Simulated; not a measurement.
**C (Fd-3m): P_C, q = +1**

One charge state (+1) of a substitutional impurity in C (Fd-3m), run in a cell of 128 host atoms with 1 C taken out and 1 P put in.

Program: an electronic-structure code. Level of theory: plane-wave PAW DFT, PBEsol; relaxation and single points of a defect supercell at fixed charge in a uniform background. Results are calculated unless marked as measured.

## Step 1: Set-up

The cell holds 128 atoms: 127 C and 1 P. Its edges and angles: a = 10.052 Å, b = 10.052 Å, c = 10.052 Å, α = 60.0°, β = 60.0°, γ = 60.0°. It derives from C (space group Fd-3m). Nearest the centre at fractional (0.500, 0.500, 0.500): P85 at 0.00 Å, C86 at 1.54 Å, C54 at 1.54 Å, C78 at 1.54 Å, C84 at 1.54 Å, C53 at 2.51 Å, C55 at 2.51 Å, C83 at 2.51 Å. The cell carries charge +1.

Screening for the image-charge correction: ε∞ = 5.87, ε0 = 5.87, from a response run on this crystal (DFPT, PBEsol) at that run's own cell.

The cell's shortest repeat is 10.1 Å.

## Step 2: Geometry, PBEsol

Random displacements of about 0.05 Å break the site symmetry at the start, so that the relaxation can reach a distorted minimum if there is one. Forces are taken at one point at (¼, ¼, ¼). The cell holds 1 electron fewer than the neutral one, with a uniform background that keeps it neutral on the whole.

Contents of qp1.relax/input.yaml:

```yaml
crystal:
  lattice:
    - [0.0, 1.77688093, 1.77688093]
    - [1.77688093, 0.0, 1.77688093]
    - [1.77688093, 1.77688093, 0.0]
  atoms:
    - { symbol: C, position: [0.0, 0.0, 0.0] }
    - { symbol: C, position: [0.25, 0.25, 0.25] }
  supercell: [4, 4, 4]
  defects: [{ substitution: { at: 84, symbol: P } }]
total_charge: 1
basis:
  ecutwfc: 420
  xc_grid: 2
hamiltonian:
  xc: pbesol
  pseudopotentials: { kind: paw, paw: { folder: soft_1 }, xc_functional: pbe }
kpoints:
  mp_grid: { grid: [1, 1, 1], shift: [0.25, 0.25, 0.25] }
scf:
  occupations: { method: fixed }
  max_iter: 60
output:
  forces: true
  charged_corrections: { epsilon: 5.87, static_epsilon: 5.87 }
relax:
  f_tol: 0.02
  max_steps: 80
  random_displacement: { amplitude: 0.05, seed: 507 }
checkpoint:
  write: "../qp1.relax.run"
  compress: false
  write_wavefunctions: true
  write_every: 100000
```

Started as:

```sh
> dft run input.yaml --threads 4 --pin off --max-ram 7536MiB --backend cpu --events-out ev --progress --plain --runs-dir out
```

Numbers of over 12 decimals in the logs are rounded to 6 here.

The log of the run:

```text
[... repeated set-up lines and file paths are left out, and long positions are rounded to six places ...]
Engine: dft, aarch64-unknown-linux-gnu
Pseudopotentials: kind: paw
Pseudopotential: C, paw, valence charge 4, recommended cutoff 420 eV (normal), soft_1/C.paw
Pseudopotential: P, paw, valence charge 5, recommended cutoff 420 eV (normal), soft_1/P.paw
Functional definition: PBEsol
  exchange = pbesol_x
  correlation = pbesol_c
Crystal: 128 atoms, lattice volume = 718.100 Å³
Basis set: ecut = 420 eV, 14163 PW (Γ), exchange–correlation on 144×144×144 points (8 copies of the dense FFT grid, shifted against one another)
Bands: 384, of which v1, the nominal top of the filled ones, is band 256 counted from 1 (255 counted from 0)
Symmetry: 1 space group operations
k-points: 1
Non-local potential: C, projectors of the file, l = 0: 2, l = 1: 2, l = 2: 1
Non-local potential: P, projectors of the file, l = 0: 2, l = 1: 2, l = 2: 1
PAW form: soft (Blöchl's): semilocal exchange-correlation on the pseudo side does not see the compensation charge
PAW frozen core: C, regenerated for the run's functional, and the local potential with it (the file was generated under x = pbe(κ = 0.804, μ = 0.219515), c = pbe(β = 0.066725))
PAW frozen core: P, regenerated for the run's functional, and the local potential with it (the file was generated under x = pbe(κ = 0.804, μ = 0.219515), c = pbe(β = 0.066725))
PAW one-centre angular grid: C, 110 points (default); XC on 64 Gauss nodes
PAW one-centre angular grid: P, 110 points (default); XC on 64 Gauss nodes
Initial density: superposition of atomic densities (chi_scale 0.1, normalization cell, long waves kept (reshape's long-wave potential 0.11 eV rms))
Initial wavefunctions: pseudopotential atomic-orbital guess
Functional: x = pbesol(κ = 0.804, μ = 0.123457), c = pbesol(β = 0.046)
SCF iter   1: F=—  HF=-32105.133064 eV  |F-HF|=—  |Δ(HF+E_count)|=         —  Δρ=1.44e-1  dr2=1.04e2  ethr=3.10e-3  ⟨swp⟩=5.0  Hψ=1305  notcnv=0  defer=124
preconditioner: auto → Resta (q_TF=auto, 2.579 Å⁻¹)  ε∞=4.3  [insulator: Δε(μ)=4.535 eV  Ē_g=17.237 eV  n_scr=180 (ndim 8)  ℏωp=31.4 eV  f_vac=0.000  ε∞_Penn≈4.3]
SCF iter   2: F=—  HF=-32076.404565 eV  |F-HF|=—  |Δ(HF+E_count)|=    2.87e1  Δρ=7.73e-2  dr2=3.09e1  ethr=3.10e-3  ⟨swp⟩=2.0  Hψ=653  notcnv=0  defer=123
SCF iter   3: F=—  HF=-32064.416517 eV  |F-HF|=—  |Δ(HF+E_count)|=    1.20e1  Δρ=6.89e-3  dr2=1.84e-1  ethr=3.10e-3  ⟨swp⟩=3.0  Hψ=524  notcnv=0  defer=124
SCF iter   4: F=—  HF=-32064.503567 eV  |F-HF|=—  |Δ(HF+E_count)|=   8.70e-2  Δρ=2.31e-3  dr2=2.02e-2  ethr=3.60e-5  ⟨swp⟩=3.0  Hψ=652  notcnv=0  defer=126
SCF iter   5: F=—  HF=-32064.514925 eV  |F-HF|=—  |Δ(HF+E_count)|=   1.14e-2  Δρ=3.75e-4  dr2=7.00e-4  ethr=3.95e-6  ⟨swp⟩=2.0  Hψ=519  notcnv=0  defer=126
SCF iter   6: F=—  HF=-32064.514364 eV  |F-HF|=—  |Δ(HF+E_count)|=   5.61e-4  Δρ=9.79e-5  dr2=3.75e-5  ethr=1.37e-7  ⟨swp⟩=2.0  Hψ=517  notcnv=0  defer=124
SCF iter   7: F=-32064.514382 eV  HF=-32064.514383 eV  |F-HF|=1.80e-7  |Δ(HF+E_count)|=   1.86e-5  Δρ=2.12e-5  dr2=1.86e-6  ethr=1.95e-9  ⟨swp⟩=4.0  Hψ=939  notcnv=0
SCF 1 converged in 7 iterations: F = -32064.514382 eV  dr2 = 1.86e-6
  greatest PAW one-centre occupation: 0.827 electrons in one spin orbital (limit 2), on the P atom at site 84 (counted from 0), in its partial waves of l = 0
relax step   1: F+E_penalty+E_count = -32064.51438240 eV  Δ(F+E_penalty+E_count) = +0.000e0 eV  max|allowed force component| = 7.750e0 eV/Å  Δτ_max = 0.0000 Å  (7 SCF iters, dr2 threshold 1.00e-5 eV, accepted)
[... the SCF cycles and remarks between the steps are left out from here to the last step ...]
relax step   2: F+E_penalty+E_count = -32071.90408987 eV  Δ(F+E_penalty+E_count) = -7.390e0 eV  max|allowed force component| = 3.582e0 eV/Å  Δτ_max = 0.0809 Å  (5 SCF iters, dr2 threshold 1.00e-4 eV, accepted)
relax step   3: F+E_penalty+E_count = -32073.60507704 eV  Δ(F+E_penalty+E_count) = -1.701e0 eV  max|allowed force component| = 1.345e-1 eV/Å  Δτ_max = 0.0769 Å  (5 SCF iters, dr2 threshold 1.00e-4 eV, accepted)
relax step   4: F+E_penalty+E_count = -32073.61013686 eV  Δ(F+E_penalty+E_count) = -5.060e-3 eV  max|allowed force component| = 5.293e-2 eV/Å  Δτ_max = 0.0062 Å  (4 SCF iters, dr2 threshold 1.13e-6 eV, accepted)
relax step   5: F+E_penalty+E_count = -32073.59581653 eV  Δ(F+E_penalty+E_count) = +1.432e-2 eV  max|allowed force component| = 1.567e-1 eV/Å  Δτ_max = 0.0051 Å  (5 SCF iters, rejected (line search))
SCF iter   1: F=—  HF=-32073.611961 eV  |F-HF|=—  |Δ(HF+E_count)|=         —  Δρ=6.95e-4  dr2=1.87e-3  ethr=3.72e-6  ⟨swp⟩=5.0  Hψ=729  notcnv=0  defer=125
SCF iter   2: F=—  HF=-32073.611430 eV  |F-HF|=—  |Δ(HF+E_count)|=   5.31e-4  Δρ=3.63e-4  dr2=4.93e-4  ethr=3.66e-7  ⟨swp⟩=1.0  Hψ=392  notcnv=0  defer=125
SCF iter   3: F=—  HF=-32073.611286 eV  |F-HF|=—  |Δ(HF+E_count)|=   1.45e-4  Δρ=2.31e-5  dr2=2.89e-6  ethr=9.63e-8  ⟨swp⟩=2.0  Hψ=510  notcnv=0  defer=119
SCF iter   4: F=—  HF=-32073.610538 eV  |F-HF|=—  |Δ(HF+E_count)|=   7.48e-4  Δρ=6.55e-6  dr2=1.45e-7  ethr=5.65e-10  ⟨swp⟩=2.0  Hψ=521  notcnv=0  defer=119
SCF iter   5: F=-32073.610538 eV  HF=-32073.610538 eV  |F-HF|=4.71e-9  |Δ(HF+E_count)|=   3.55e-8  Δρ=1.33e-6  dr2=1.10e-8  ethr=1.95e-11  ⟨swp⟩=4.0  Hψ=1023  notcnv=0
SCF 6 converged in 5 iterations: F = -32073.610538 eV  dr2 = 1.10e-8
relax step   6: F+E_penalty+E_count = -32073.61053759 eV  Δ(F+E_penalty+E_count) = -4.007e-4 eV  max|allowed force component| = 9.111e-3 eV/Å  Δτ_max = 0.0014 Å  (5 SCF iters, accepted)
NSCF: frozen V_eff on 1 k-points
the band table was solved once a step of the walk had ended and its energy, with any forces and stress, was formed, with the checks that follow a solve (1813 applications of the Hamiltonian). They found nothing against the state; [...]
SCF converged after 5 iterations
Free energy (F): -32073.610538 eV
Harris-Foulkes:  -32073.610538 eV  (|F-HF|=4.71e-9)
Internal energy: -32073.610538 eV  (E = F + TS)
E sigma→0 (E₀):  -32073.610538 eV
Fermi energy:    13.477274 eV
--- Per-component energies (eV) ---
  E_band       = 2347.134715
  E_kinetic    = 11531.256400
  E_local      = -6932.443613  (includes V_loc(G=0)·N_el)
  E_nonlocal   = 2949.206301
  E_hartree    = 1666.100929
  E_xc         = -6100.556588
  E_vxc        = -7529.672127  (∫ρ·V_xc dr)
  E_paw        = -12748.552681  (= ΣΔE_a)
  E_vpaw       = -1003.416556  (= ΣTr[D̂ρ^β])
  E_aug_tail   = 0.002603  (compensation charges beyond the density's cutoff)
  E_ewald      = -22441.349746
  E_core_change = 2.725858  (= ΣΔE_core)
  E_smearing   = -0.000000  (= −TS)
  E_closure    = 0.000000  (closes the sum)
  E_deformation_potential = 21.976700  (in the stress; not in F)
  Σ components = -32073.610538   (vs F -32073.610538, Δ=0.00e0)
--- Forces (eV/Å), atoms counted from 1 ---
  atom   1  C     -0.00037704     0.00052951     0.00034742
  atom   2  C      0.00013912    -0.00005078    -0.00055612
  [... 50 atoms left out ...]
  atom  53  C      0.00051350    -0.00173070    -0.00038697
  atom  54  C     -0.00135271     0.00548272     0.00097925
  atom  55  C      0.00162384    -0.00361779    -0.00092869
  [... 5 atoms left out ...]
  atom  61  C      0.00361765    -0.00113302     0.00054405
  [... 16 atoms left out ...]
  atom  78  C      0.00057865    -0.00441157     0.00474461
  atom  79  C     -0.00154043     0.00161038     0.00088707
  [... 4 atoms left out ...]
  atom  84  C      0.00092879    -0.00370743     0.00083161
  atom  85  P     -0.00106676     0.00336725    -0.00911073
  atom  86  C      0.00267905     0.00601271     0.00466715
  atom  87  C      0.00006104    -0.00153573     0.00047375
  [... 41 atoms left out ...]
  max |Σ_I F_I| component: 8.60e-6 eV/Å
--- Charged-cell corrections in eV (Makov–Payne, q = +1.000 e, ε = 5.870) ---
  F (periodic)     = -32073.610538  (uncorrected; the corrections below are reported, never added to it)
  E_corr1          = +0.395605  (monopole, q²α_M/2εL)
  F Makov-Payne    = -32073.214933  (F + E_corr1; no measured alignment; for a localised charge, not one spread in a band: unchecked)
  no potential alignment in this run, which stands beside a crystal: run the host's input off dft write-host-input, and read the two finished runs by dft place-levels (neither reads a slab, a wire or a sheet, whose cell leaves a vacuum)
--- Band table (eV) ---
  k-point 0: bands = ["-7.9790", "-7.1030", "-6.5693", "-6.5169", [... 376 left out ...] "24.5648", "24.5650", "24.6334", "24.6397"]
--- Relaxed structure (6 steps of the walk, 5 accepted, 0 SCFs on fresh bases) ---
  F+E_penalty+E_count = -32073.61053759 eV   max|allowed force component| = 9.111e-3 eV/Å
  atoms:
    - { symbol: C, position: [-0.000679, -5.550473947974453e-6, 0.000378] }
    - { symbol: C, position: [0.061849, 0.062521, 0.062897] }
    [... 50 atoms left out ...]
    - { symbol: C, position: [0.245106, 0.500033, 0.500420] }
    - { symbol: C, position: [0.293223, 0.568744, 0.569112] }
    - { symbol: C, position: [0.245058, 0.500115, 0.754393] }
    [... 5 atoms left out ...]
    - { symbol: C, position: [0.245046, 0.754001, 0.500499] }
    [... 16 atoms left out ...]
    - { symbol: C, position: [0.568061, 0.293896, 0.569140] }
    - { symbol: C, position: [0.499445, 0.245712, 0.754402] }
    [... 4 atoms left out ...]
    - { symbol: C, position: [0.568087, 0.568724, 0.294273] }
    - { symbol: P, position: [0.499388, 0.500070, 0.500418] }
    - { symbol: C, position: [0.568197, 0.568880, 0.569251] }
    - { symbol: C, position: [0.499508, 0.500171, 0.754418] }
    [... 41 atoms left out ...]
```

It took 66 s on 4 threads of Arm Neoverse V2, shared host; peak memory 1.8 GiB.

Relaxation path:

```
step  energy less that of the first step (eV)  largest force component (eV/Å)
   1                                   0.0000                          7.7504
   2                                  -7.3897                          3.5817
   3                                  -9.0907                          0.1345
   4                                  -9.0958                          0.0529
   5                                  -9.0814                          0.1567
   6                                  -9.0962                          0.0091
```

Relaxation step 5 was tried and not accepted.

The atoms that moved most (Å, from the sites as typed, ahead of the random displacement, the mean shift of all atoms taken out):

```
atom      dx      dy      dz  length
 C86   0.090   0.090   0.090   0.156
 C54   0.088  -0.088  -0.088   0.153
 C84  -0.088  -0.088   0.088   0.153
 C78  -0.088   0.088  -0.088   0.153
 C53   0.000  -0.030  -0.030   0.043
 C83  -0.030  -0.030   0.000   0.043
 C77  -0.030   0.000  -0.030   0.043
C115  -0.030  -0.002   0.029   0.042
```

The largest force component ends at 0.0091 eV/Å, within the tolerance of 0.02 eV/Å. The energy fell by 9.10 eV, counted from the randomly displaced start.

Neighbours of P85 at the end:

```
atom  distance (Å)
 C84         1.692
 C54         1.692
 C78         1.692
 C86         1.694
 C93         2.554
C117         2.554
 C87         2.554
 C91         2.554
 C61         2.554
C109         2.555
C115         2.555
 C55         2.555
 C79         2.555
 C83         2.556
 C77         2.556
 C53         2.556
```

(Continued in part 2 of 2.)

[Logs are printed without paths, hosts, clocks, repeated set-up lines and the standing remarks that a program may print on its own settings, such as how far it seeks lower states.]

[Hosts, paths, dates, database ids (printed as entryN), source tags and the programs' standing remarks are cut or masked in the printed files.]

[A defect's name tells the site on which it was built; relaxed atoms can leave that site.]

[For some hosts the program warned that the k-mesh of the response run may be too coarse for force constants and the static dielectric constant; such warnings are not shown here.]
